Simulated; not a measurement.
**O_i (6-fold void) in ZnO (P6_3mc), charge +1**

One charge state (+1) of a self-interstitial in ZnO (P6_3mc), run in a cell of 72 host atoms with 1 O put in.

Main program and level: unnamed code; plane-wave PAW DFT, r2SCAN; relaxation and single points of a defect supercell at fixed charge in a uniform background.

### Step 1. Set-up

The cell holds 73 atoms: 36 Zn and 37 O. Cell: a = 9.705 Å, b = 9.705 Å, c = 10.424 Å, α = 90.0°, β = 90.0°, γ = 120.0°. It derives from ZnO (space group P6_3mc). Nearest the centre at fractional (0.719, 0.772, 0.345): O73 at 0.00 Å, Zn70 at 1.89 Å, O68 at 1.89 Å, O67 at 1.90 Å, O43 at 1.90 Å, Zn65 at 1.90 Å, Zn41 at 1.90 Å, Zn62 at 2.92 Å. The cell carries charge +1.

Known beforehand: the electronic dielectric constant, (5.30, 5.30, 5.34), and the static one, (10.07, 10.07, 10.93), from a response run on this crystal (DFPT, PBEsol) at that run's own cell.

The cell's shortest repeat is 9.7 Å.

Spin is on, and the cell's moment is fixed at 1 μB.

### Step 2. Relaxing the atoms, r2SCAN

Each atom starts 0.05 Å or so off its site in a random direction: a symmetric start keeps its symmetry, and would miss off-centre moves and Jahn–Teller distortions. Forces are taken at one point at (¼, ¼, ¼). The cell holds 1 electron fewer than the neutral one, with a uniform background that keeps it neutral on the whole. The electron count is odd, so at least one spin is unpaired; this run locks the moment at 1 μB.

File qp1_M1.relax/input.yaml:

```yaml
crystal:
  lattice:
    - [9.70468648, 0.0, 0.0]
    - [-4.85234324, 8.40450503, 0.0]
    - [0.0, 0.0, 10.424417]
  atoms:
    - { symbol: Zn, position: [0.22222222, 0.11111111, 0.25020876] }
    - { symbol: Zn, position: [0.11111111, 0.22222222, 0.00020876] }
    - { symbol: O, position: [0.22222222, 0.11111111, 0.43994624] }
    - { symbol: O, position: [0.11111111, 0.22222222, 0.18994624] }
    - { symbol: Zn, position: [0.22222222, 0.11111111, 0.75020876] }
    - { symbol: Zn, position: [0.11111111, 0.22222222, 0.50020876] }
    - { symbol: O, position: [0.22222222, 0.11111111, 0.93994624] }
    - { symbol: O, position: [0.11111111, 0.22222222, 0.68994624] }
    - { symbol: Zn, position: [0.22222222, 0.44444444, 0.25020876] }
    - { symbol: Zn, position: [0.11111111, 0.55555556, 0.00020876] }
    - { symbol: O, position: [0.22222222, 0.44444444, 0.43994624] }
    - { symbol: O, position: [0.11111111, 0.55555556, 0.18994624] }
    - { symbol: Zn, position: [0.22222222, 0.44444444, 0.75020876] }
    - { symbol: Zn, position: [0.11111111, 0.55555556, 0.50020876] }
    - { symbol: O, position: [0.22222222, 0.44444444, 0.93994624] }
    - { symbol: O, position: [0.11111111, 0.55555556, 0.68994624] }
    - { symbol: Zn, position: [0.22222222, 0.77777778, 0.25020876] }
    - { symbol: Zn, position: [0.11111111, 0.88888889, 0.00020876] }
    - { symbol: O, position: [0.22222222, 0.77777778, 0.43994624] }
    - { symbol: O, position: [0.11111111, 0.88888889, 0.18994624] }
    - { symbol: Zn, position: [0.22222222, 0.77777778, 0.75020876] }
    - { symbol: Zn, position: [0.11111111, 0.88888889, 0.50020876] }
    - { symbol: O, position: [0.22222222, 0.77777778, 0.93994624] }
    - { symbol: O, position: [0.11111111, 0.88888889, 0.68994624] }
    - { symbol: Zn, position: [0.55555556, 0.11111111, 0.25020876] }
    - { symbol: Zn, position: [0.44444444, 0.22222222, 0.00020876] }
    - { symbol: O, position: [0.55555556, 0.11111111, 0.43994624] }
    - { symbol: O, position: [0.44444444, 0.22222222, 0.18994624] }
    - { symbol: Zn, position: [0.55555556, 0.11111111, 0.75020876] }
    - { symbol: Zn, position: [0.44444444, 0.22222222, 0.50020876] }
    - { symbol: O, position: [0.55555556, 0.11111111, 0.93994624] }
    - { symbol: O, position: [0.44444444, 0.22222222, 0.68994624] }
    - { symbol: Zn, position: [0.55555556, 0.44444444, 0.25020876] }
    - { symbol: Zn, position: [0.44444444, 0.55555556, 0.00020876] }
    - { symbol: O, position: [0.55555556, 0.44444444, 0.43994624] }
    - { symbol: O, position: [0.44444444, 0.55555556, 0.18994624] }
    - { symbol: Zn, position: [0.55555556, 0.44444444, 0.75020876] }
    - { symbol: Zn, position: [0.44444444, 0.55555556, 0.50020876] }
    - { symbol: O, position: [0.55555556, 0.44444444, 0.93994624] }
    - { symbol: O, position: [0.44444444, 0.55555556, 0.68994624] }
    - { symbol: Zn, position: [0.55555556, 0.77777778, 0.25020876] }
    - { symbol: Zn, position: [0.44444444, 0.88888889, 0.00020876] }
    - { symbol: O, position: [0.55555556, 0.77777778, 0.43994624] }
    - { symbol: O, position: [0.44444444, 0.88888889, 0.18994624] }
    - { symbol: Zn, position: [0.55555556, 0.77777778, 0.75020876] }
    - { symbol: Zn, position: [0.44444444, 0.88888889, 0.50020876] }
    - { symbol: O, position: [0.55555556, 0.77777778, 0.93994624] }
    - { symbol: O, position: [0.44444444, 0.88888889, 0.68994624] }
    - { symbol: Zn, position: [0.88888889, 0.11111111, 0.25020876] }
    - { symbol: Zn, position: [0.77777778, 0.22222222, 0.00020876] }
    - { symbol: O, position: [0.88888889, 0.11111111, 0.43994624] }
    - { symbol: O, position: [0.77777778, 0.22222222, 0.18994624] }
    - { symbol: Zn, position: [0.88888889, 0.11111111, 0.75020876] }
    - { symbol: Zn, position: [0.77777778, 0.22222222, 0.50020876] }
    - { symbol: O, position: [0.88888889, 0.11111111, 0.93994624] }
    - { symbol: O, position: [0.77777778, 0.22222222, 0.68994624] }
    - { symbol: Zn, position: [0.88888889, 0.44444444, 0.25020876] }
    - { symbol: Zn, position: [0.77777778, 0.55555556, 0.00020876] }
    - { symbol: O, position: [0.88888889, 0.44444444, 0.43994624] }
    - { symbol: O, position: [0.77777778, 0.55555556, 0.18994624] }
    - { symbol: Zn, position: [0.88888889, 0.44444444, 0.75020876] }
    - { symbol: Zn, position: [0.77777778, 0.55555556, 0.50020876] }
    - { symbol: O, position: [0.88888889, 0.44444444, 0.93994624] }
    - { symbol: O, position: [0.77777778, 0.55555556, 0.68994624] }
    - { symbol: Zn, position: [0.88888889, 0.77777778, 0.25020876] }
    - { symbol: Zn, position: [0.77777778, 0.88888889, 0.00020876] }
    - { symbol: O, position: [0.88888889, 0.77777778, 0.43994624] }
    - { symbol: O, position: [0.77777778, 0.88888889, 0.18994624] }
    - { symbol: Zn, position: [0.88888889, 0.77777778, 0.75020876] }
    - { symbol: Zn, position: [0.77777778, 0.88888889, 0.50020876] }
    - { symbol: O, position: [0.88888889, 0.77777778, 0.93994624] }
    - { symbol: O, position: [0.77777778, 0.88888889, 0.68994624] }
    - { symbol: O, position: [0.719085, 0.771503, 0.345078] }
  host:
    repeats: [3, 3, 2]
    atoms:
      - { symbol: Zn, position: [0.66666667, 0.33333333, 0.50041752] }
      - { symbol: Zn, position: [0.33333333, 0.66666667, 0.00041752] }
      - { symbol: O, position: [0.66666667, 0.33333333, 0.87989248] }
      - { symbol: O, position: [0.33333333, 0.66666667, 0.37989248] }
total_charge: 1
basis:
  ecutwfc: 500
  xc_grid: 2
hamiltonian:
  xc: r2scan
  pseudopotentials: { kind: paw, paw: { folder: soft_1 } }
kpoints:
  mp_grid: { grid: [1, 1, 1], shift: [0.25, 0.25, 0.25] }
magnetization:
  spin_polarized: true
  initial_magnetization: 1
  spin_locking: { lock_magnetization: hard }
scf:
  occupations: { method: fixed }
  max_iter: 80
output:
  forces: true
  charged_corrections:
    epsilon: [5.3, 5.3, 5.34]
    static_epsilon: [10.07, 10.07, 10.93]
    defect_position: [0.719085, 0.771503, 0.345078]
relax:
  f_tol: 0.02
  max_steps: 80
  random_displacement: { amplitude: 0.05, seed: 3955 }
checkpoint:
  write: "../qp1_M1.relax.run"
  compress: false
  write_wavefunctions: true
  write_every: 100000
```

Command:

```
$ dft run input.yaml --threads 4 --pin off --max-ram 15073MiB --backend cpu --events-out ev --progress --plain --runs-dir out
```

Numbers of over 12 decimals in the logs are rounded to 6 here.

The program printed:

```text
[... repeated set-up lines and file paths are left out, and long positions are rounded to six places ...]
Warning: This run holds its total moment fixed (magnetization.spin_locking.lock_magnetization: hard) and mixes its density by anderson or broyden (scf.mixing.algorithm, typed or taken by auto). [...]
Engine: dft, aarch64-unknown-linux-gnu
Pseudopotentials: kind: paw
Pseudopotential: Zn, paw, valence charge 12, recommended cutoff 500 eV (meta_gga), soft_1/Zn.paw
Pseudopotential: O, paw, valence charge 6, recommended cutoff 500 eV (meta_gga), soft_1/O.paw
Functional definition: r2SCAN
  parameter k0 = 0.174
  parameter k1 = 0.065
  parameter a1 = 4.9479
  exchange = r2scan_x(k0 = k0, k1 = k1, a1 = a1)
  correlation = r2scan_c
Crystal: 73 atoms, lattice volume = 850.248 Å³
Basis set: ecut = 500 eV, 21561 PW (Γ), exchange–correlation on 144×144×160 points (8 copies of the dense FFT grid, shifted against one another)
Bands: 400, of which v1, the nominal top of the filled ones, is band 327 counted from 1 (326 counted from 0)
Symmetry: 1 space group operations
k-points: 1
Non-local potential: Zn, projectors of the file, l = 0: 2, l = 1: 2, l = 2: 3, l = 3: 1
Non-local potential: O, projectors of the file, l = 0: 2, l = 1: 2, l = 2: 1
PAW form: soft (Blöchl's): semilocal exchange-correlation on the pseudo side does not see the compensation charge
PAW frozen core: Zn, regenerated for the run's functional (the file was generated under x = pbe(κ = 0.804, μ = 0.219515), c = pbe(β = 0.066725))
PAW frozen core: O, regenerated for the run's functional (the file was generated under x = pbe(κ = 0.804, μ = 0.219515), c = pbe(β = 0.066725))
PAW one-centre angular grid: Zn, 590 points (default); XC on 160 Gauss nodes
PAW one-centre angular grid: O, 302 points (default); XC on 160 Gauss nodes
Initial density: superposition of atomic densities (chi_scale 0.1, normalization cell, long waves kept (reshape's long-wave potential 0.41 eV rms))
Starting moments: Σ|m| = 1 μB on 73 of 73 sites
Initial wavefunctions: pseudopotential atomic-orbital guess
Functional: x = r2scan, c = r2scan; τ floored in thin density (d = 2e-4 eV/Å³)
SCF iter   1: F=—  HF=-140810.911952 eV  |F-HF|=—  |Δ(HF+E_count)|=         —  Δρ=7.06e-2 (↑6.82e-2 ↓7.06e-2)  dr2=1.13e2  dr2_τ=5.53e-1  dr2_m=1.45e-2  M=1.000 μB ∫|m|=1.001 μB  β_m=1.20  ethr=3.10e-3  ⟨swp⟩=4.0  Hψ=2918  notcnv=0  defer=142
preconditioner: auto → Resta (q_TF=auto, 2.611 Å⁻¹)  ε∞=5.7  [insulator: Δε(μ)=0.387 eV  Ē_g=14.988 eV  n_scr=242 (ndim 8)  ℏωp=32.5 eV  f_vac=0.000  ε∞_Penn≈5.7]
spin=Collinear: Resta preconditioning applied to the charge; magnetization (m = ρ↑ − ρ↓) channel mixes plain (no charge-response kernel on spin).
SCF iter   2: F=—  HF=-140789.042986 eV  |F-HF|=—  |Δ(HF+E_count)|=    2.19e1  Δρ=3.69e-2 (↑3.69e-2 ↓3.55e-2)  dr2=2.77e1  dr2_τ=2.36e-1  dr2_m=3.71e-1  M=1.000 μB ∫|m|=1.112 μB  β_m=1.20  ethr=3.10e-3  ⟨swp⟩=3.0  Hψ=1536  notcnv=0  defer=139  κ⁻¹=1.0e0(r=1)
SCF iter   3: F=—  HF=-140785.405807 eV  |F-HF|=—  |Δ(HF+E_count)|=    3.64e0  Δρ=1.57e-2 (↑1.51e-2 ↓1.57e-2)  dr2=6.95e0  dr2_τ=5.90e-2  dr2_m=7.57e-2  M=1.000 μB ∫|m|=1.295 μB  β_m=1.20  ethr=3.10e-3  ⟨swp⟩=2.5  Hψ=1530  notcnv=0  defer=143  κ⁻¹=1.4e-1(r=2)
SCF iter   4: F=—  HF=-140784.715939 eV  |F-HF|=—  |Δ(HF+E_count)|=   6.90e-1  Δρ=7.21e-3 (↑6.80e-3 ↓7.21e-3)  dr2=1.62e0  dr2_τ=1.37e-2  dr2_m=1.44e-2  M=1.000 μB ∫|m|=1.232 μB  β_m=1.20  ethr=1.06e-3  ⟨swp⟩=2.0  Hψ=1529  notcnv=0  defer=143  κ⁻¹=1.2e-2(r=3)
SCF iter   5: F=—  HF=-140784.932922 eV  |F-HF|=—  |Δ(HF+E_count)|=   2.17e-1  Δρ=4.34e-3 (↑4.34e-3 ↓4.15e-3)  dr2=3.22e-1  dr2_τ=3.53e-3  dr2_m=7.19e-3  M=1.000 μB ∫|m|=1.230 μB  β_m=1.20  ethr=2.48e-4  ⟨swp⟩=3.0  Hψ=1430  notcnv=0  defer=143  κ⁻¹=2.4e-3(r=4)
SCF iter   6: F=—  HF=-140785.177950 eV  |F-HF|=—  |Δ(HF+E_count)|=   2.45e-1  Δρ=3.00e-3 (↑2.93e-3 ↓3.00e-3)  dr2=1.38e-1  dr2_τ=1.14e-3  dr2_m=1.75e-3  M=1.000 μB ∫|m|=1.278 μB  β_m=1.20  ethr=4.93e-5  ⟨swp⟩=2.5  Hψ=1429  notcnv=0  defer=143  κ⁻¹=7.6e-4(r=5)
SCF iter   7: F=—  HF=-140785.208393 eV  |F-HF|=—  |Δ(HF+E_count)|=   3.04e-2  Δρ=1.06e-3 (↑1.06e-3 ↓7.60e-4)  dr2=1.80e-2  dr2_τ=2.32e-4  dr2_m=1.64e-3  M=1.000 μB ∫|m|=1.337 μB  β_m=1.20  ethr=2.11e-5  ⟨swp⟩=3.0  Hψ=1329  notcnv=0  defer=143  κ⁻¹=1.9e-4(r=6)
SCF iter   8: F=—  HF=-140785.199262 eV  |F-HF|=—  |Δ(HF+E_count)|=   9.13e-3  Δρ=6.07e-4 (↑6.07e-4 ↓4.78e-4)  dr2=4.19e-3  dr2_τ=6.17e-5  dr2_m=3.28e-4  M=1.000 μB ∫|m|=1.353 μB  β_m=1.20  ethr=2.76e-6  ⟨swp⟩=2.0  Hψ=1325  notcnv=0  defer=143  κ⁻¹=4.2e-5(r=7)
SCF iter   9: F=—  HF=-140785.208158 eV  |F-HF|=—  |Δ(HF+E_count)|=   8.90e-3  Δρ=4.29e-4 (↑4.29e-4 ↓3.99e-4)  dr2=1.83e-3  dr2_τ=2.25e-5  dr2_m=9.02e-5  M=1.000 μB ∫|m|=1.369 μB  β_m=1.20  ethr=6.41e-7  ⟨swp⟩=2.0  Hψ=1391  notcnv=0  defer=143  κ⁻¹=7.7e-6(r=8)
SCF iter  10: F=—  HF=-140785.214648 eV  |F-HF|=—  |Δ(HF+E_count)|=   6.49e-3  Δρ=2.92e-4 (↑2.92e-4 ↓2.62e-4)  dr2=8.91e-4  dr2_τ=9.21e-6  dr2_m=5.43e-5  M=1.000 μB ∫|m|=1.389 μB  β_m=1.20  ethr=2.80e-7  ⟨swp⟩=2.0  Hψ=1325  notcnv=0  defer=143  κ⁻¹=9.4e-6(r=8)
[...]
relax step  14: F+E_penalty+E_count = -140789.29161076 eV  Δ(F+E_penalty+E_count) = -5.027e-3 eV  max|allowed force component| = 1.926e-2 eV/Å  Δτ_max = 0.0454 Å  (13 SCF iters, accepted)
NSCF: frozen V_eff on 1 k-points
the band table was solved once a step of the walk had ended and its energy, with any forces and stress, was formed, with the checks that follow a solve (3072 applications of the Hamiltonian). They found nothing against the state; [...]
iter 1 solved again at ethr=5.66e-12 eV; its pass at ethr=3.10e-3 eV (dr2=3.70e-8 eV) is discarded
SCF iter   1: F=—  HF=-140789.291611 eV  |F-HF|=—  |Δ(HF+E_count)|=         —  Δρ=1.26e-6 (↑1.21e-6 ↓1.26e-6)  dr2=3.71e-8  dr2_τ=4.57e-10  dr2_m=5.69e-10  M=1.000 μB ∫|m|=1.141 μB  β_m=1.20  ethr=5.66e-12  ⟨swp⟩=2.5  Hψ=2850  notcnv=0
SCF iter   2: F=-140789.291611 eV  HF=-140789.291611 eV  |F-HF|=1.03e-8  |Δ(HF+E_count)|=   1.16e-8  Δρ=9.60e-7 (↑9.23e-7 ↓9.60e-7)  dr2=2.26e-8  dr2_τ=1.89e-10  dr2_m=1.24e-10  M=1.000 μB ∫|m|=1.141 μB  ethr=5.66e-12  ⟨swp⟩=2.5  Hψ=1462  notcnv=0
SCF 15 converged in 2 iterations: F = -140789.291611 eV  dr2 = 2.26e-8
NSCF: frozen V_eff on 1 k-points
the band table was solved once a step of the walk had ended and its energy, with any forces and stress, was formed, with the checks that follow a solve (2256 applications of the Hamiltonian). They found nothing against the state; [...]
SCF converged after 2 iterations
Stability not checked: this state was not tested for a lower state beside it, because the mixer in use, unlike msr1, does not test its closes by its own steps (another_mixer; see scf.mixing.algorithm and scf.lower_state_search)
Magnetization: 1.0000 μB (327.0000 up, 326.0000 down)
Absolute magnetization: 1.1457 μB (∫|ρ↑−ρ↓|, with the PAW one-centre terms)
Spin contamination: 0.0043 ħ² per cell (⟨S²⟩ above its minimum at these occupations)
Per-site moments (μB) at R_I (Å): [(0.000287356, 0.809152), (0.000238345, 0.810064), (0.000148204, 0.788755), [... 70 left out ...]
Free energy (F): -140789.291611 eV
Harris-Foulkes:  -140789.291611 eV  (|F-HF|=1.03e-8)
Internal energy: -140789.291611 eV  (E = F + TS)
E sigma→0 (E₀):  -140789.291611 eV
Fermi energy:    6.833207 (↑ 6.826746, ↓ 6.833207) eV
--- Per-component energies (eV) ---
  E_band       = 876.218707
  E_kinetic    = 11503.848888
  E_local      = -80230.124589  (includes V_loc(G=0)·N_el)
  E_nonlocal   = 31857.021427
  E_hartree    = 30245.991891
  E_xc         = -5108.912808
  E_vxc        = -5578.373620  (∫ρ·V_xc dr)
  E_paw        = -75162.673054  (= ΣΔE_a)
  E_vpaw       = -17497.322801  (= ΣTr[D̂ρ^β])
  E_aug_tail   = 0.011910  (compensation charges beyond the density's cutoff)
  E_vtau       = 329.171942  (kinetic-family band-sum trace: ∫τ·v_τ [+ j·A + Jᵃ·Aᵃ] dr)
  E_ewald      = -53886.699249
  E_core_change = -7.756029  (= ΣΔE_core)
  E_smearing   = -0.000000  (= −TS)
  E_closure    = -0.000000  (closes the sum)
  E_deformation_potential = 14.244961  (in the stress; not in F)
  Σ components = -140789.291611   (vs F -140789.291611, Δ=0.00e0)
--- Forces (eV/Å), atoms counted from 1 ---
  atom   1  Zn     0.00061699    -0.00198771     0.00098778
  atom   2  Zn    -0.00112054     0.00197338     0.00465639
  [... 35 atoms left out ...]
  atom  38  Zn    -0.00716527    -0.00726929    -0.00041688
  [... 2 atoms left out ...]
  atom  41  Zn    -0.00168530    -0.00240913    -0.00912262
  [... 1 atom left out ...]
  atom  43  O      0.00954398     0.00576672     0.00489774
  [... 16 atoms left out ...]
  atom  60  O     -0.00153141    -0.01315206    -0.00799817
  [... 1 atom left out ...]
  atom  62  Zn     0.01263965    -0.00075520    -0.00659159
  [... 2 atoms left out ...]
  atom  65  Zn    -0.00133914    -0.00006096     0.00365014
  [... 1 atom left out ...]
  atom  67  O      0.00065903    -0.00125292    -0.01012241
  atom  68  O     -0.00722268     0.00333044    -0.00303427
  [... 1 atom left out ...]
  atom  70  Zn    -0.00986551     0.01928079    -0.00303895
  [... 2 atoms left out ...]
  atom  73  O      0.01033052    -0.00288284     0.01098561
  max |Σ_I F_I| component: 2.91e-2 eV/Å
--- Charged-cell corrections in eV (Makov–Payne, q = +1.000 e, ε = [10.070, 10.070, 10.930]) ---
  F (periodic)     = -140789.291611  (uncorrected; the corrections below are reported, never added to it)
  E_corr1          = +0.209311  (monopole, q²α_M/2ε̄L, of the cell on which ε is isotropic)
  F Makov-Payne    = -140789.082299  (F + E_corr1; no measured alignment; for a localised charge, not one spread in a band: unchecked)
  no potential alignment in this run, which stands beside a crystal: run the host's input off dft write-host-input, and read the two finished runs by dft place-levels (neither reads a slab, a wire or a sheet, whose cell leaves a vacuum)
--- Band table (eV) ---
  k-point 0 ↑: bands = ["-18.2465", "-12.0558", "-11.9552", "-11.9297", [... 392 left out ...] "17.8964", "17.9281", "17.9484", "18.0003"]
  k-point 0 ↓: bands = ["-17.7064", "-12.0363", "-11.9263", "-11.9150", [... 392 left out ...] "17.9080", "17.9301", "17.9527", "18.0057"]
--- Relaxed structure (14 steps of the walk, 13 accepted, 0 SCFs on fresh bases) ---
  F+E_penalty+E_count = -140789.29161076 eV   max|allowed force component| = 1.926e-2 eV/Å
  atoms:
    - { symbol: Zn, position: [0.218708, 0.110749, 0.247694] }
    - { symbol: Zn, position: [0.109025, 0.224496, 0.000214] }
    [... 35 atoms left out ...]
    - { symbol: Zn, position: [0.442683, 0.556473, 0.498806] }
    [... 2 atoms left out ...]
    - { symbol: Zn, position: [0.552333, 0.778887, 0.246780] }
    [... 1 atom left out ...]
    - { symbol: O, position: [0.548115, 0.778363, 0.437697] }
    [... 16 atoms left out ...]
    - { symbol: O, position: [0.774712, 0.553271, 0.184575] }
    [... 1 atom left out ...]
    - { symbol: Zn, position: [0.758380, 0.517026, 0.512424] }
    [... 2 atoms left out ...]
    - { symbol: Zn, position: [0.882239, 0.779695, 0.207423] }
    [... 1 atom left out ...]
    - { symbol: O, position: [0.915812, 0.745940, 0.474442] }
    - { symbol: O, position: [0.770725, 0.894680, 0.178533] }
    [... 1 atom left out ...]
    - { symbol: Zn, position: [0.757534, 0.909400, 0.507433] }
    [... 2 atoms left out ...]
    - { symbol: O, position: [0.845769, 0.803562, 0.395369] }
```

The job ended after 19 min (4 threads of Arm Neoverse V2, shared host; peak memory 5.1 GiB).

The steps of the relaxation:

| step | energy less that of the first step (eV) | largest force component (eV/Å) |
| --- | --- | --- |
| 1 | 0.0000 | 3.3070 |
| 2 | -1.5393 | 1.6411 |
| 3 | -2.4504 | 0.3547 |
| 4 | -2.5243 | 0.3769 |
| 5 | -2.5544 | 0.3863 |
| 6 | -2.6284 | 0.8629 |
| 7 | -2.8809 | 1.6449 |
| 8 | -3.3401 | 0.6694 |
| 9 | -3.6688 | 1.9655 |
| 10 | -3.9328 | 1.0082 |
| 11 | -4.0471 | 0.2089 |
| 12 | -4.0688 | 0.0647 |
| 13 | -4.0607 | 0.1520 |
| 14 | -4.0738 | 0.0193 |

Relaxation step 13 was tried and not accepted.

The atoms that moved most (Å, from the sites as typed, ahead of the random displacement, the mean shift of all atoms taken out):

| atom | dx | dy | dz | length |
| --- | --- | --- | --- | --- |
| O73 | 1.077 | 0.266 | 0.525 | 1.227 |
| O67 | 0.419 | -0.271 | 0.360 | 0.616 |
| Zn65 | -0.070 | 0.012 | -0.445 | 0.451 |
| Zn62 | 0.002 | -0.328 | 0.128 | 0.352 |
| Zn70 | -0.292 | 0.169 | 0.076 | 0.346 |
| Zn22 | 0.233 | 0.144 | 0.138 | 0.307 |
| O68 | -0.093 | 0.045 | -0.118 | 0.157 |
| Zn66 | -0.065 | 0.028 | -0.120 | 0.140 |

The largest force component ends at 0.0193 eV/Å, within the tolerance of 0.02 eV/Å. The energy fell by 4.07 eV, counted from the randomly displaced start.

Neighbours of O73 at the end:

| atom | distance (Å) |
| --- | --- |
| O67 | 1.354 |
| Zn70 | 2.008 |
| Zn65 | 2.025 |
| O68 | 2.658 |
| Zn62 | 2.754 |
| O43 | 2.809 |
| Zn22 | 2.824 |
| O51 | 2.899 |

Among the atoms that came to bonding distance: O67–O73 1.35 Å (from 1.90).

(Continued in part 2 of 2.)

[Logs are printed without paths, hosts, clocks, repeated set-up lines and the standing remarks that a program may print on its own settings, such as how far it seeks lower states.]

[Hosts, paths, dates, database ids (printed as entryN), source tags and the programs' standing remarks are cut or masked in the printed files.]

[A defect's name tells the site on which it was built; relaxed atoms can leave that site.]

[For some hosts the program warned that the k-mesh of the response run may be too coarse for force constants and the static dielectric constant; such warnings are not shown here.]
